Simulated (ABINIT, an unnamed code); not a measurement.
**Dielectric function and optical constants of CsS3Br (model structure)**

Aim: the dielectric function of CsS3Br (model structure), and the optical constants that follow from it. The cell was made here by substitution or stacking, whether or not such a phase is known. It was built so: All Cl replaced by Br and O replaced by S in the R3m structure of CsClO3. The cell is first relaxed with the unnamed code.

Method: DFT, PBE, plane waves with norm-conserving potentials (PseudoDojo), scalar-relativistic, independent-particle linear optical response without local fields, in ABINIT 10.8.3.

### Step 1. The structure

Symmetry: R3m, No. 160, trigonal system. The conventional cell has a = 7.859 Å, b = 7.859 Å, c = 10.097 Å, α = 90.00°, β = 90.00°, γ = 120.00°. Nearest to Cs lie 12 S at 3.94 to 4.36 Å and 4 Br at 4.70 to 4.73 Å. Nearest to Br lie 3 S at 1.82 Å and 4 Cs at 4.70 to 4.73 Å. S has 1 Br at 1.82 Å and 4 Cs at 3.94 to 4.36 Å nearest. All Cl replaced by Br and O replaced by S in the R3m structure of CsClO3. Farther neighbours and most contacts between anions are not listed.

As a file:

```cif
data_structure
_symmetry_space_group_name_H-M 'P 1'
_symmetry_Int_Tables_number 1
_cell_length_a 5.6494
_cell_length_b 5.6494
_cell_length_c 5.6494
_cell_angle_alpha 88.141
_cell_angle_beta 88.141
_cell_angle_gamma 88.141
_cell_volume 180.02
loop_
_atom_site_label
_atom_site_type_symbol
_atom_site_fract_x
_atom_site_fract_y
_atom_site_fract_z
_atom_site_occupancy
Cs1 Cs 0.00000 0.00000 0.00000 1
Br2 Br 0.46520 0.46520 0.46520 1
S3 S 0.15050 0.52160 0.52160 1
S4 S 0.52160 0.52160 0.15050 1
S5 S 0.52160 0.15050 0.52160 1
```

### Step 2. Relaxation

The structure was built or cut out here, so it is relaxed before any spectrum is computed.

This step: DFT, PBE, plane-wave PAW, default files, scalar-relativistic, relaxation (unnamed code).

The input, input.yaml:

```yaml
crystal:
  lattice:
    - [3.9293860281, 2.2686320811, 3.3658315]
    - [-3.9293860281, 2.2686320811, 3.3658315]
    - [0.0, -4.5372641622, 3.3658315]
  atoms:
    - { symbol: Cs, position: [0.0, 0.0, 0.0] }
    - { symbol: Br, position: [0.4652, 0.4652, 0.4652] }
    - { symbol: S, position: [0.1505, 0.5216, 0.5216] }
    - { symbol: S, position: [0.5216, 0.5216, 0.1505] }
    - { symbol: S, position: [0.5216, 0.1505, 0.5216] }
kpoints:
  mp_grid: { grid: [4, 4, 4] }
scf:
  occupations: { method: fermi_dirac, width: 0.05 }
hamiltonian:
  xc: pbe
output:
  forces: true
  stress: true
relax:
  f_tol: 0.02
  max_steps: 50
  cell: {}
```

The run is started by

```sh
$ dft run input.yaml --threads 4 --pin off --max-ram 8192MiB --backend cpu --events-out ev --progress --plain --runs-dir out
```

Numbers of over 12 decimals in the logs are rounded to 6 here.

What it wrote:

```text
Engine: dft, x86_64-unknown-linux-gnu
Pseudopotentials: kind: paw
Pseudopotential: Cs, paw, valence charge 9, recommended cutoff 420 eV (normal), Cs.paw
Pseudopotential: Br, paw, valence charge 7, recommended cutoff 420 eV (normal), Br.paw
Pseudopotential: S, paw, valence charge 6, recommended cutoff 420 eV (normal), S.paw
Functional definition: PBE
  parameter kappa = 0.804
  parameter beta = 0.066725
  exchange = pbe_x(kappa = kappa, mu = beta*pi^2/3)
  correlation = pbe_c(beta = beta)
Crystal: 5 atoms, lattice volume = 180.025 Å³
Basis set: ecut = 420 eV, 3557 PW (Γ), exchange–correlation on 80×80×80 points (8 copies of the dense FFT grid, shifted against one another)
Bands: 22, of which v1, the nominal top of the filled ones, is band 17 counted from 1 (16 counted from 0)
Symmetry: 6 space group operations
Space group: R3m (ITA 160), of the structure as read, at distance tolerance 5.6e-5 Å
k-points: 13 of 64 (time reversal used)
Non-local potential: Cs, projectors of the file, l = 0: 3, l = 1: 2, l = 2: 2, l = 3: 2
Non-local potential: Br, projectors of the file, l = 0: 2, l = 1: 2, l = 2: 2
Non-local potential: S, projectors of the file, l = 0: 2, l = 1: 2, l = 2: 2
PAW form: soft (Blöchl's): semilocal exchange-correlation on the pseudo side does not see the compensation charge
PAW one-centre angular grid: Cs, 194 points (default); XC on 64 Gauss nodes
PAW one-centre angular grid: Br, 110 points (default); XC on 64 Gauss nodes
PAW one-centre angular grid: S, 110 points (default); XC on 64 Gauss nodes
Initial density: superposition of atomic densities (neutral atoms: chi_scale 0, normalization atom), corrected by the library's trained network
Initial wavefunctions: pseudopotential atomic-orbital guess
Functional: x = pbe(κ = 0.804, μ = 0.219515), c = pbe(β = 0.066725)
SCF iter   1: F=—  HF=-11153.343878 eV  |F-HF|=—  |Δ(HF+E_count)|=         —  Δρ=3.26e-3  dr2=2.45e-2  ethr=1.77e-3  ⟨swp⟩=8.5  Hψ=1975  notcnv=0
preconditioner: auto → Resta (q_TF=auto, 2.067 Å⁻¹)  ε∞=3.1  [insulator: Δε(μ)=2.577 eV  Ē_g=10.397 eV  σ=0.050 eV  W_gap=1.00  n_scr=26 (ndim 8)  ℏωp=15.2 eV  f_vac=0.078  D(μ)=0.00/eV (n_scr^D=0)  ε∞_Penn≈3.1]
SCF iter   2: F=—  HF=-11153.332390 eV  |F-HF|=—  |Δ(HF+E_count)|=   1.15e-2  Δρ=1.58e-3  dr2=4.93e-3  ethr=7.21e-5  ⟨swp⟩=2.0  Hψ=630  notcnv=0  defer=6
SCF iter   3: F=—  HF=-11153.332230 eV  |F-HF|=—  |Δ(HF+E_count)|=   1.59e-4  Δρ=6.98e-4  dr2=1.06e-3  ethr=1.45e-5  ⟨swp⟩=2.1  Hψ=495  notcnv=0  defer=6
SCF iter   4: F=—  HF=-11153.332833 eV  |F-HF|=—  |Δ(HF+E_count)|=   6.02e-4  Δρ=1.45e-4  dr2=6.71e-5  ethr=3.13e-6  ⟨swp⟩=2.0  Hψ=431  notcnv=0  defer=6
SCF iter   5: F=—  HF=-11153.333061 eV  |F-HF|=—  |Δ(HF+E_count)|=   2.28e-4  Δρ=3.34e-5  dr2=4.40e-6  ethr=1.97e-7  ⟨swp⟩=2.0  Hψ=443  notcnv=0  defer=6
SCF iter   6: F=—  HF=-11153.333065 eV  |F-HF|=—  |Δ(HF+E_count)|=   3.36e-6  Δρ=1.32e-5  dr2=5.24e-7  ethr=1.30e-8  ⟨swp⟩=2.0  Hψ=469  notcnv=0  defer=6
SCF iter   7: F=-11153.333065 eV  HF=-11153.333065 eV  |F-HF|=3.39e-8  |Δ(HF+E_count)|=   2.10e-7  Δρ=3.62e-6  dr2=3.35e-8  ethr=2.94e-10  ⟨swp⟩=6.0  Hψ=1259  notcnv=0
SCF 1 converged in 7 iterations: F = -11153.333065 eV  dr2 = 3.35e-8
  greatest PAW one-centre occupation: 0.925 electrons in one spin orbital (limit 2), on the Cs atom at site 0 (counted from 0), in its partial waves of l = 0
relax step   1: F+E_penalty+E_count = -11153.33306475 eV  Δ(F+E_penalty+E_count) = +0.000e0 eV  max|allowed force component| = 1.357e1 eV/Å  Δτ_max = 0.0000 Å  P = +21.085 GPa  Ω = 180.025 Å³  (7 SCF iters, dr2 threshold 1.00e-7 eV, accepted)
Crystal: 5 atoms, lattice volume = 184.776 Å³
Basis set: ecut = 420 eV, 3617 PW (Γ), exchange–correlation on 80×80×80 points (8 copies of the dense FFT grid, shifted against one another)
Initial density: handed on by an earlier stage of this run
Initial wavefunctions: those handed on with the density
iter 1 solved again at ethr=2.41e-3 eV; its pass at ethr=3.10e-3 eV (dr2=8.18e-1 eV) is discarded
SCF iter   1: F=—  HF=-11158.717521 eV  |F-HF|=—  |Δ(HF+E_count)|=         —  Δρ=1.88e-2  dr2=8.09e-1  ethr=2.41e-3  ⟨swp⟩=1.0  Hψ=2090  notcnv=0
preconditioner: auto → Resta (q_TF=auto, 2.058 Å⁻¹)  ε∞=3.7  [insulator: Δε(μ)=1.226 eV  Ē_g=9.187 eV  σ=0.050 eV  W_gap=1.00  n_scr=26 (ndim 8)  ℏωp=15.0 eV  f_vac=0.052  D(μ)=0.00/eV (n_scr^D=0)  ε∞_Penn≈3.7]
SCF iter   2: F=—  HF=-11158.485096 eV  |F-HF|=—  |Δ(HF+E_count)|=   2.32e-1  Δρ=7.75e-3  dr2=9.06e-2  ethr=2.38e-3  ⟨swp⟩=2.1  Hψ=410  notcnv=0
SCF iter   3: F=—  HF=-11158.462139 eV  |F-HF|=—  |Δ(HF+E_count)|=   2.30e-2  Δρ=1.97e-3  dr2=6.77e-3  ethr=2.66e-4  ⟨swp⟩=3.9  Hψ=677  notcnv=0  defer=5
SCF iter   4: F=—  HF=-11158.461749 eV  |F-HF|=—  |Δ(HF+E_count)|=   3.89e-4  Δρ=4.70e-4  dr2=6.71e-4  ethr=1.99e-5  ⟨swp⟩=2.5  Hψ=467  notcnv=0  defer=5
SCF iter   5: F=—  HF=-11158.461866 eV  |F-HF|=—  |Δ(HF+E_count)|=   1.17e-4  Δρ=1.29e-4  dr2=6.76e-5  ethr=1.97e-6  ⟨swp⟩=2.6  Hψ=506  notcnv=0  defer=5
SCF iter   6: F=—  HF=-11158.461822 eV  |F-HF|=—  |Δ(HF+E_count)|=   4.37e-5  Δρ=3.57e-5  dr2=4.07e-6  ethr=1.99e-7  ⟨swp⟩=2.2  Hψ=406  notcnv=0  defer=5
SCF iter   7: F=-11158.461826 eV  HF=-11158.461826 eV  |F-HF|=2.54e-7  |Δ(HF+E_count)|=   3.64e-6  Δρ=9.21e-6  dr2=2.34e-7  ethr=1.47e-9  ⟨swp⟩=5.7  Hψ=1229  notcnv=0
SCF 2 converged in 7 iterations: F = -11158.461826 eV  dr2 = 2.34e-7
relax step   2: F+E_penalty+E_count = -11158.46182600 eV  Δ(F+E_penalty+E_count) = -5.129e0 eV  max|allowed force component| = 2.245e0 eV/Å  Δτ_max = 0.1930 Å  P = +3.610 GPa  Ω = 184.776 Å³  energy of the carried Pulay correction = -1.595e-4 eV  (7 SCF iters, dr2 threshold 5.00e-7 eV, accepted)
Crystal: 5 atoms, lattice volume = 188.444 Å³
Basis set: ecut = 420 eV, 3683 PW (Γ), exchange–correlation on 80×80×80 points (8 copies of the dense FFT grid, shifted against one another)
iter 1 solved again at ethr=1.72e-3 eV; its pass at ethr=3.10e-3 eV (dr2=5.85e-1 eV) is discarded
SCF iter   1: F=—  HF=-11158.997739 eV  |F-HF|=—  |Δ(HF+E_count)|=         —  Δρ=1.62e-2  dr2=5.86e-1  ethr=1.72e-3  ⟨swp⟩=1.0  Hψ=1838  notcnv=0
preconditioner: auto → Resta (q_TF=auto, 2.051 Å⁻¹)  ε∞=3.7  [insulator: Δε(μ)=0.864 eV  Ē_g=8.943 eV  σ=0.050 eV  W_gap=1.00  n_scr=26 (ndim 8)  ℏωp=14.8 eV  f_vac=0.040  D(μ)=0.00/eV (n_scr^D=0)  ε∞_Penn≈3.7]
SCF iter   2: F=—  HF=-11158.827668 eV  |F-HF|=—  |Δ(HF+E_count)|=   1.70e-1  Δρ=7.31e-3  dr2=1.20e-1  ethr=1.72e-3  ⟨swp⟩=2.0  Hψ=416  notcnv=0
SCF iter   3: F=—  HF=-11158.786310 eV  |F-HF|=—  |Δ(HF+E_count)|=   4.14e-2  Δρ=1.26e-3  dr2=5.54e-3  ethr=3.52e-4  ⟨swp⟩=2.5  Hψ=552  notcnv=0
[...]
relax step  17: F+E_penalty+E_count = -11161.41134380 eV  Δ(F+E_penalty+E_count) = -4.536e-1 eV  max|allowed force component| = 6.616e-1 eV/Å  Δτ_max = 0.0365 Å  P = +0.066 GPa  Ω = 194.794 Å³  energy of the carried Pulay correction = -4.826e-4 eV  (7 SCF iters, dr2 threshold 5.00e-7 eV, accepted)
relax step  18: F+E_penalty+E_count = -11161.52262896 eV  Δ(F+E_penalty+E_count) = -1.113e-1 eV  max|allowed force component| = 8.707e-1 eV/Å  Δτ_max = 0.1112 Å  P = +1.076 GPa  Ω = 201.808 Å³  energy of the carried Pulay correction = -6.988e-4 eV  (7 SCF iters, dr2 threshold 5.00e-7 eV, accepted)
relax step  19: F+E_penalty+E_count = -11161.63100781 eV  Δ(F+E_penalty+E_count) = -1.084e-1 eV  max|allowed force component| = 3.644e-1 eV/Å  Δτ_max = 0.2000 Å  P = +0.314 GPa  Ω = 204.370 Å³  energy of the carried Pulay correction = -7.759e-4 eV  (7 SCF iters, dr2 threshold 5.00e-7 eV, accepted)
relax step  20: F+E_penalty+E_count = -11161.70111894 eV  Δ(F+E_penalty+E_count) = -7.011e-2 eV  max|allowed force component| = 1.530e-1 eV/Å  Δτ_max = 0.2000 Å  P = +0.110 GPa  Ω = 199.172 Å³  energy of the carried Pulay correction = -6.185e-4 eV  (7 SCF iters, dr2 threshold 5.00e-7 eV, accepted)
relax step  21: F+E_penalty+E_count = -11161.75736575 eV  Δ(F+E_penalty+E_count) = -5.625e-2 eV  max|allowed force component| = 1.401e-1 eV/Å  Δτ_max = 0.1947 Å  P = -0.171 GPa  Ω = 196.482 Å³  energy of the carried Pulay correction = -5.354e-4 eV  (6 SCF iters, dr2 threshold 5.00e-7 eV, accepted)
relax step  22: F+E_penalty+E_count = -11161.81530471 eV  Δ(F+E_penalty+E_count) = -5.794e-2 eV  max|allowed force component| = 1.277e-1 eV/Å  Δτ_max = 0.1948 Å  P = -0.201 GPa  Ω = 192.645 Å³  energy of the carried Pulay correction = -4.148e-4 eV  (6 SCF iters, dr2 threshold 5.00e-7 eV, accepted)
relax step  23: F+E_penalty+E_count = -11161.82361205 eV  Δ(F+E_penalty+E_count) = -8.307e-3 eV  max|allowed force component| = 2.717e-1 eV/Å  Δτ_max = 0.1919 Å  P = +0.211 GPa  Ω = 186.873 Å³  energy of the carried Pulay correction = -2.286e-4 eV  (6 SCF iters, dr2 threshold 5.00e-7 eV, accepted)
relax step  24: F+E_penalty+E_count = -11161.84028364 eV  Δ(F+E_penalty+E_count) = -1.667e-2 eV  max|allowed force component| = 5.171e-2 eV/Å  Δτ_max = 0.1516 Å  P = -0.064 GPa  Ω = 189.977 Å³  energy of the carried Pulay correction = -3.295e-4 eV  (6 SCF iters, dr2 threshold 5.00e-7 eV, accepted)
relax step  25: F+E_penalty+E_count = -11161.84780675 eV  Δ(F+E_penalty+E_count) = -7.523e-3 eV  max|allowed force component| = 1.059e-1 eV/Å  Δτ_max = 0.0261 Å  P = -0.172 GPa  Ω = 188.592 Å³  energy of the carried Pulay correction = -2.847e-4 eV  (5 SCF iters, dr2 threshold 5.00e-7 eV, accepted)
relax step  26: F+E_penalty+E_count = -11161.85178454 eV  Δ(F+E_penalty+E_count) = -3.978e-3 eV  max|allowed force component| = 9.837e-2 eV/Å  Δτ_max = 0.0818 Å  P = +0.106 GPa  Ω = 185.395 Å³  energy of the carried Pulay correction = -1.800e-4 eV  (6 SCF iters, dr2 threshold 5.00e-7 eV, accepted)
relax step  27: F+E_penalty+E_count = -11161.85567552 eV  Δ(F+E_penalty+E_count) = -3.891e-3 eV  max|allowed force component| = 8.954e-3 eV/Å  Δτ_max = 0.0506 Å  P = +0.023 GPa  Ω = 185.080 Å³  energy of the carried Pulay correction = -1.696e-4 eV  (5 SCF iters, dr2 threshold 5.00e-7 eV, accepted)
relax step  28: F+E_penalty+E_count = -11161.85578526 eV  Δ(F+E_penalty+E_count) = -1.097e-4 eV  max|allowed force component| = 2.396e-3 eV/Å  Δτ_max = 0.0090 Å  P = +0.015 GPa  Ω = 185.147 Å³  energy of the carried Pulay correction = -1.718e-4 eV  (7 SCF iters, accepted)
Initial wavefunctions: pseudopotential atomic-orbital guess (no wavefunctions were taken with the density)
iter 1 solved again at ethr=3.45e-7 eV; its pass at ethr=3.10e-3 eV (dr2=1.17e-4 eV) is discarded
SCF iter   1: F=—  HF=-11161.856175 eV  |F-HF|=—  |Δ(HF+E_count)|=         —  Δρ=5.00e-5  dr2=4.54e-7  ethr=3.45e-7  ⟨swp⟩=3.1  Hψ=2525  notcnv=0
preconditioner: auto → Resta (q_TF=auto, 2.057 Å⁻¹)  ε∞=3.8  [insulator: Δε(μ)=1.568 eV  Ē_g=8.857 eV  σ=0.050 eV  W_gap=1.00  n_scr=26 (ndim 8)  ℏωp=14.9 eV  f_vac=0.060  D(μ)=0.00/eV (n_scr^D=0)  ε∞_Penn≈3.8]
SCF iter   2: F=—  HF=-11161.856432 eV  |F-HF|=—  |Δ(HF+E_count)|=   2.58e-4  Δρ=2.64e-5  dr2=1.26e-7  ethr=1.33e-9  ⟨swp⟩=2.3  Hψ=510  notcnv=0
SCF iter   3: F=—  HF=-11161.856434 eV  |F-HF|=—  |Δ(HF+E_count)|=   2.01e-6  Δρ=1.79e-6  dr2=4.33e-9  ethr=3.72e-10  ⟨swp⟩=2.0  Hψ=499  notcnv=0
SCF iter   4: F=—  HF=-11161.856434 eV  |F-HF|=—  |Δ(HF+E_count)|=   1.01e-9  Δρ=5.84e-7  dr2=4.49e-10  ethr=1.27e-11  ⟨swp⟩=2.5  Hψ=509  notcnv=0
SCF iter   5: F=-11161.856434 eV  HF=-11161.856434 eV  |F-HF|=0.00e0  |Δ(HF+E_count)|=  6.91e-11  Δρ=1.17e-7  dr2=2.66e-11  ethr=1.00e-12  ⟨swp⟩=5.2  Hψ=1212  notcnv=0
SCF 29 converged in 5 iterations: F = -11161.856434 eV  dr2 = 2.66e-11
relax step  29: F+E_penalty+E_count = -11161.85643414 eV  Δ(F+E_penalty+E_count) = -6.489e-4 eV  max|allowed force component| = 2.398e-3 eV/Å  Δτ_max = 0.0000 Å  P = +0.021 GPa  Ω = 185.147 Å³  stress off target by 3.50e-2 GPa  SCF on the basis re-selected at this cell (its energy is not comparable with the rows above)  (5 SCF iters)
basis re-selected at this cell: Δ(F+E_penalty+E_count) = -6.489e-4 eV, ΔP = +0.006 GPa vs the last step (what re-selecting the basis moved, of the pressure what is left beyond the Pulay correction that the steps carried, after the strain that the cell walked since its last selection, with what the two solves' SCF thresholds leave and, on support functions, any second-order correction that the steps lacked; it is no m [...]
SCF converged after 5 iterations
Free energy (F): -11161.856434 eV
Harris-Foulkes:  -11161.856434 eV  (|F-HF|=0.00e0)
Internal energy: -11161.856434 eV  (E = F + TS)
E sigma→0 (E₀):  -11161.856434 eV
Entropy (-TS):   -0.000000 eV (-0.000 meV/atom)
Fermi energy:    2.831864 eV
--- Per-component energies (eV) ---
  E_band       = -158.897378
  E_kinetic    = 590.607815
  E_local      = -1138.894736  (includes V_loc(G=0)·N_el)
  E_nonlocal   = 187.552730
  E_hartree    = 368.685223
  E_xc         = -727.346669
  E_vxc        = -488.358253  (∫ρ·V_xc dr)
  E_paw        = -9113.972297  (= ΣΔE_a)
  E_vpaw       = -47.175400  (= ΣTr[D̂ρ^β])
  E_aug_tail   = 0.000003  (compensation charges beyond the density's cutoff)
  E_ewald      = -1328.488504
  E_smearing   = -0.000000  (= −TS)
  E_closure    = 0.000000  (closes the sum)
  Σ components = -11161.856434   (vs F -11161.856434, Δ=0.00e0)
--- Forces (eV/Å), atoms counted from 1 ---
  atom   1  Cs     0.00000000     0.00000000     0.00239808
  atom   2  Br     0.00000000    -0.00000000     0.00134282
  atom   3  S     -0.00024638    -0.00014225    -0.00124701
  atom   4  S      0.00000000     0.00028450    -0.00124701
  atom   5  S      0.00024638    -0.00014225    -0.00124701
  max |Σ_I F_I| component: 1.33e-7 eV/Å
--- Stress (GPa, compression-positive) ---
        0.014647      -0.000000      -0.000000
       -0.000000       0.014647      -0.000000
       -0.000000      -0.000000       0.035008
  P = ⅓ Tr σ = 0.0214 GPa (0.214 kbar)
--- Relaxed structure (28 steps of the walk, 28 accepted, 1 SCFs on fresh bases) ---
  F+E_penalty+E_count = -11161.85643414 eV   max|allowed force component| = 2.398e-3 eV/Å   (the final SCF, on the basis selected at the relaxed cell)
  cell:  # Å, volume = 185.1467 Å³
    - [3.804425, 2.196486, 3.692727]
    - [-3.804425, 2.196486, 3.692727]
    - [2.8185150708405216e-17, -4.392972, 3.692727]
  atoms:
    - { symbol: Cs, position: [0.052191, 0.052191, 0.052191] }
    - { symbol: Br, position: [0.372822, 0.372822, 0.372822] }
    - { symbol: S, position: [-0.069000, 0.651444, 0.651444] }
    - { symbol: S, position: [0.651444, 0.651444, -0.069000] }
    - { symbol: S, position: [0.651444, -0.069000, 0.651444] }
```

The job ended after 31 s (4 threads of Intel Xeon Platinum 8488C (Sapphire Rapids), shared host; peak memory 0.58 GiB).

Step by step (22 of 29):

| step | energy less that of the first step (eV) | largest force component (eV/Å) | pressure (GPa) | volume (Å³) |
| --- | --- | --- | --- | --- |
| 1 | 0.0000 | 13.5729 | 21.08 | 180.02 |
| 2 | -5.1288 | 2.2449 | 3.61 | 184.78 |
| 4 | -5.5976 | 0.8129 | 0.51 | 187.35 |
| 5 | -5.7096 | 0.1042 | -0.21 | 178.59 |
| 6 | -5.7502 | 0.0907 | 0.17 | 167.24 |
| 8 | -5.7649 | 0.0868 | 0.11 | 166.09 |
| 9 | -5.7697 | 0.0522 | 0.15 | 166.50 |
| 10 | -5.7772 | 0.0189 | 0.06 | 169.37 |
| 12 | -5.8096 | 0.1920 | 0.27 | 173.14 |
| 13 | -5.8304 | 0.3280 | 0.60 | 172.65 |
| 14 | -6.1207 | 1.5912 | 0.99 | 173.21 |
| 16 | -7.6247 | 0.9045 | 4.70 | 175.25 |
| 17 | -8.0783 | 0.6616 | 0.07 | 194.79 |
| 18 | -8.1896 | 0.8707 | 1.08 | 201.81 |
| 20 | -8.3681 | 0.1530 | 0.11 | 199.17 |
| 21 | -8.4243 | 0.1401 | -0.17 | 196.48 |
| 22 | -8.4822 | 0.1277 | -0.20 | 192.64 |
| 24 | -8.5072 | 0.0517 | -0.06 | 189.98 |
| 25 | -8.5147 | 0.1059 | -0.17 | 188.59 |
| 26 | -8.5187 | 0.0984 | 0.11 | 185.39 |
| 28 | -8.5227 | 0.0024 | 0.02 | 185.15 |
| 29* | -8.5234 | 0.0024 | 0.02 | 185.15 |

Relaxation steps marked * repeat the geometry before them on a plane-wave basis chosen anew for their cell, so energy and pressure can jump there. Other such steps can lie between the rows shown.

Forces are held to the 6 operations that the run works with; a distortion that breaks them can't arise in this run.

```csv
"conventional cell, symmetrised",before,after,change
a (Å),7.859,7.609,-3.2 %
b (Å),7.859,7.609,-3.2 %
c (Å),10.097,11.078,+9.7 %
volume (Å³/atom),36.00,37.03,+2.8 %
```

The atoms that moved most (Å, as changes of fractional coordinates times the final cell):

```csv
atom,dx,dy,dz,length
S4,0.000,1.535,0.148,1.542
S3,-1.329,-0.767,0.148,1.542
S5,1.329,-0.767,0.148,1.542
Br2,0.000,0.000,-1.023,1.023
Cs1,0.000,0.000,0.578,0.578
```

The relaxed structure:

```xyz
5
Lattice="3.8044 2.1965 3.6927 -3.8044 2.1965 3.6927 0.0000 -4.3930 3.6927" Properties=species:S:1:pos:R:3 pbc="T T T"
Cs    0.0000    0.0000    0.5782
Br    0.0000    0.0000    4.1302
S    -2.7409   -1.5824    4.5564
S     0.0000    3.1649    4.5564
S     2.7409   -1.5824    4.5564
```

The relaxation ends with a largest force component of 0.0024 eV/Å and a pressure of 0.02 GPa.

(Part 1 of 2 ends here.)

[Logs are printed without paths, hosts, clocks, repeated set-up lines and the standing remarks that a program may print on its own settings, such as how far it seeks lower states.]

[Hosts, paths, dates, database ids (printed as entryN), source tags and the programs' standing remarks are cut or masked in the printed files.]
